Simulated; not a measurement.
# TiSeO (model structure): convergence and level of theory in optics, part 2 of 2

Settings are changed, step by step, from a base run on TiSeO (model structure). The cell was made here by substitution or stacking, whether or not such a phase is known.

DFT, PBE, plane-wave PAW, default files, scalar-relativistic, independent-particle optical response without local fields.

So far. Step 4 (Uniaxial strain, x -2.0 %): The strongest peak goes from 5.05 to 5.25 eV, at 1.4 times the base run's time. Step 6 (Settings drawn wide): The strongest peak stays at 5.05 eV, at 1.3 times the base run's time.

## Step 7: Line width, 0.3 eV

Only the lines' width or shape changes, not the transitions.

File input.yaml:

```yaml
crystal:
  lattice:
    - [3.2279797483, -2.9e-09, 0.0]
    - [-1.6139898716, 2.7955124664, 0.0]
    - [0.0, 0.0, 29.1081358591]
  atoms:
    - { symbol: Se, position: [0.6666666667, 0.3333333333, 0.3724790521] }
    - { symbol: Ti, position: [0.0, 0.0, 0.311873066] }
    - { symbol: O, position: [0.3333333333, 0.6666666667, 0.2865888349] }
  periodic: [true, true, false]
kpoints:
  mp_grid: { grid: [12, 12, 1] }
scf:
  occupations: { method: fermi_dirac, width: 0.05 }
hamiltonian:
  xc: pbe
  pseudopotentials: { kind: paw }
output:
  optics:
    e_range: [0, 15]
    de: 0.05
    sigma: 0.3
    drude_damping: 0.1
    nscf_kmesh: { grid: [24, 24, 1] }
    bands: { spectra_wanted_up_to: 15 }
```

Launch:

```console
$ dft run input.yaml --threads 4 --pin off --max-ram 8192MiB --backend cpu --events-out ev --progress --plain --runs-dir out
```

Numbers of over 12 decimals in the logs are rounded to 6 here.

What it wrote:

```text
[...]
Crystal: 3 atoms, lattice volume = 262.668 Å³
Basis set: ecut = 420 eV, 5233 PW (Γ)
Bands: 21, of which v1, the nominal top of the filled ones, is band 17 counted from 1 (16 counted from 0)
[...]
k-points: 19 of 144 (time reversal used)
[...]
SCF 1 converged in 11 iterations: F = -8539.614654 eV  dr2 = 4.46e-12
[...]
SCF converged after 11 iterations
Free energy (F): -8539.614654 eV
[...]
Fermi energy:    -4.341942 eV
[...]
(head of the table of spectra)
# intraband_term = drude
# n_periodic_directions = 2
[...]
# eps1_interband_at_0_completed(xx yy zz) = 8.321883 8.321883 2.365840
# k_sum = mesh_cells
# eps2_relative_error = 0.0001
# drude_weight_relative_error = 0.0023
# eps1_interband_at_0_relative_error = 0.0037
# f_sum_interband_n_eff(xx yy zz) = 16.500939 16.500939 16.239983
# f_sum_interband_n_eff_momentum_only(xx yy zz) = 14.328409 14.328409 14.144871
# fermi_ev = -4.361944
# fermi_mp_grid = 24 24 1
# fermi_mp_shift = 0 0 0
# occupation_method = fermi_dirac
# smearing_width_ev = 5e-2
# drude_damping_ev = 1e-1
[...]
# drude_plasma_energy_ev(xx yy zz) = 0.464885 0.464885 0.000000
# f_sum_intraband_n_eff(xx yy zz) = 0.041170 0.041170 0.000000
# f_sum_n_eff(xx yy zz) = 16.542109 16.542109 16.239983 of n_electrons = 34.000000
```

The job ended after 88 s (4 threads of Intel Xeon Platinum 8488C (Sapphire Rapids), shared host; peak memory 2.4 GiB; 5.7 min of CPU time).

Read-outs, printed or worked out from the files:

| Quantity | Value |
| --- | --- |
| strongest absorbance peak | 5.195 eV |
| peak absorbance | 13.68 % |
| bands summed | 79 |
| spectra valid up to | 23.61 eV |
| program's estimate of the k-sum error in Im epsilon | 0.01 % |
| electrons in the f-sum | 16.54 |

The absorbance of the free sheet has structure finer than the step of the table below, so its rows give means over 0.5 eV, whole bins alone (the curve runs from 0.3 to 15 eV). Peaks (eV: height): base run 0.70: 8.40, 2.80: 11.5, 5.05: 17.4, 6.65: 10.5, 8.90: 13.7, 9.55: 12.0, 11.25: 8.19; line width, 0.3 eV 2.70: 8.89, 5.20: 13.7, 8.95: 11.9.

The runs together. Table of absorbance of the free sheet by photon energy; means over each step:

```
photon energy (eV)  base run (%)  line width, 0.3 eV (%)
               1.0          7.38                    7.37
               1.5          6.13                    6.46
               2.0          6.33                    6.39
               2.5          7.87                    7.89
               3.0          7.05                    7.14
               3.5          4.66                    4.72
               4.0          4.72                    4.90
               4.5          7.05                    7.23
               5.0          12.7                    12.2
               5.5          12.7                    12.6
               6.0          8.93                    9.32
               6.5          8.32                    7.70
               7.0          3.25                    4.18
               7.5          3.42                    3.85
               8.0          8.49                    8.06
               8.5          9.96                    10.3
               9.0          12.0                    11.6
               9.5          11.0                    10.9
              10.0          9.52                    9.48
              10.5          6.81                    7.11
              11.0          6.85                    6.81
              11.5          7.03                    6.90
              12.0          5.68                    5.82
              12.5          5.49                    5.54
              13.0          5.93                    5.89
              13.5          6.00                    5.97
              14.0          5.70                    5.67
              14.5          5.28                    5.33
```

The strongest peak goes from 5.05 to 5.19 eV, in 74 % of the base run's time.

## Step 8: Functional PBEsol

The cell stays as it is, so only the potential changes with the functional.

This step: DFT, PBEsol, plane-wave PAW, default files, scalar-relativistic, independent-particle optical response without local fields.

Changes to input.yaml since step 7:

```diff
@@ -15,3 +15,3 @@
 hamiltonian:
-  xc: pbe
+  xc: pbesol
   pseudopotentials: { kind: paw }
@@ -21,3 +21,3 @@
     de: 0.05
-    sigma: 0.3
+    sigma: 0.1
     drude_damping: 0.1
```

What it wrote:

```text
[...]
Crystal: 3 atoms, lattice volume = 262.668 Å³
Basis set: ecut = 420 eV, 5233 PW (Γ)
Bands: 21, of which v1, the nominal top of the filled ones, is band 17 counted from 1 (16 counted from 0)
[...]
k-points: 19 of 144 (time reversal used)
[...]
SCF 1 converged in 13 iterations: F = -8462.403295 eV  dr2 = 6.08e-13
[...]
SCF converged after 13 iterations
Free energy (F): -8462.403295 eV
[...]
Fermi energy:    -4.417989 eV
[...]
(head of the table of spectra)
# intraband_term = drude
# n_periodic_directions = 2
[...]
# eps1_interband_at_0_completed(xx yy zz) = 9.940764 9.940764 2.359092
# k_sum = mesh_cells
# eps2_relative_error = 0.0003
# drude_weight_relative_error = 0.0019
# eps1_interband_at_0_relative_error = 0.0053
# f_sum_interband_n_eff(xx yy zz) = 16.340875 16.340875 16.092113
# f_sum_interband_n_eff_momentum_only(xx yy zz) = 14.237155 14.237155 14.078062
# fermi_ev = -4.436017
# fermi_mp_grid = 24 24 1
# fermi_mp_shift = 0 0 0
# occupation_method = fermi_dirac
# smearing_width_ev = 5e-2
# drude_damping_ev = 1e-1
[...]
# drude_plasma_energy_ev(xx yy zz) = 0.513638 0.513638 0.000000
# f_sum_intraband_n_eff(xx yy zz) = 0.050258 0.050258 0.000000
# f_sum_n_eff(xx yy zz) = 16.391133 16.391133 16.092113 of n_electrons = 34.000000
```

Wall time 85 s (4 threads); peak memory 2.4 GiB; 5.5 min of CPU time.

This step gave:

```
strongest absorbance peak                           : 5.065 eV
peak absorbance                                     : 17.71 %
bands summed                                        : 75
spectra valid up to                                 : 23.24 eV
program's estimate of the k-sum error in Im epsilon : 0.03 %
electrons in the f-sum                              : 16.39
```

The absorbance of the free sheet has structure finer than the step of the table below, so its rows give means over 0.5 eV, whole bins alone (the curve runs from 0.3 to 15 eV). Peaks (eV: height): base run 0.70: 8.40, 2.80: 11.5, 5.05: 17.4, 6.65: 10.5, 8.90: 13.7, 9.55: 12.0, 11.25: 8.19; functional PBEsol 0.70: 8.47, 2.80: 12.1, 5.05: 17.6, 6.65: 10.3, 8.95: 14.2, 11.20: 8.29.

The runs together. Absorbance of the free sheet against photon energy; means over each step:

```
photon energy (eV)  base run (%)  functional PBEsol (%)
               1.0          7.38                   7.49
               1.5          6.13                   6.20
               2.0          6.33                   6.34
               2.5          7.87                   8.26
               3.0          7.05                   6.91
               3.5          4.66                   4.65
               4.0          4.72                   4.59
               4.5          7.05                   6.98
               5.0          12.7                   12.6
               5.5          12.7                   12.9
               6.0          8.93                   9.12
               6.5          8.32                   8.28
               7.0          3.25                   3.54
               7.5          3.42                   3.16
               8.0          8.49                   8.77
               8.5          9.96                   10.7
               9.0          12.0                   12.3
               9.5          11.0                   11.2
              10.0          9.52                   9.11
              10.5          6.81                   6.53
              11.0          6.85                   6.93
              11.5          7.03                   6.90
              12.0          5.68                   5.63
              12.5          5.49                   5.37
              13.0          5.93                   5.86
              13.5          6.00                   5.86
              14.0          5.70                   5.65
              14.5          5.28                   5.20
```

The strongest peak goes from 5.05 to 5.07 eV, in 72 % of the base run's time.

## Step 9: Runs side by side

Missteps, static runs and runs along another axis are left out of this table.

Times are for 4 threads of Intel Xeon Platinum 8488C (Sapphire Rapids), shared host. The series side by side:

```
no.                        run  strongest absorbance peak (eV)     time  memory (GiB)
  1                   spectrum                           5.046    2 min           2.3
  2  uniaxial strain, x -2.0 %                           5.252  2.7 min           3.0
  3        settings drawn wide                           5.046  2.5 min           3.6
  4         line width, 0.3 eV                           5.195     88 s           2.4
  5          functional PBEsol                           5.065     85 s           2.4
```

## Step 10: What came out

```
strongest absorbance peak : 5.05 eV
peak absorbance           : 17.4 %
```

What this shows: In the base run the highest peak of the absorbance, the carriers’ rise at the lowest energies apart, is 17.4 % of normally incident light, at 5.05 eV (E ∥ x, up to 15 eV). The carriers' damping of 0.1 eV is typed, not computed; it shapes the response at the lowest energies. The run has no spin polarisation; magnetic order or correlation, untested here, could change the spectrum. In the base run the cell is 29.1 Å high, and the in-plane polarisability is (ε − 1) times that height over 4π; a run in another cell uses its own height. The gap is so small that the smearing puts carriers across it; at a true gap they would be absent, and excitons are missing too. The Fermi-Dirac width of 0.05 eV acts as an electron temperature of 580 K in the carriers' term.

[Logs are printed without paths, hosts, clocks, repeated set-up lines and the standing remarks that a program may print on its own settings, such as how far it seeks lower states.]

[Hosts, paths, dates, database ids (printed as entryN), source tags and the programs' standing remarks are cut or masked in the printed files.]
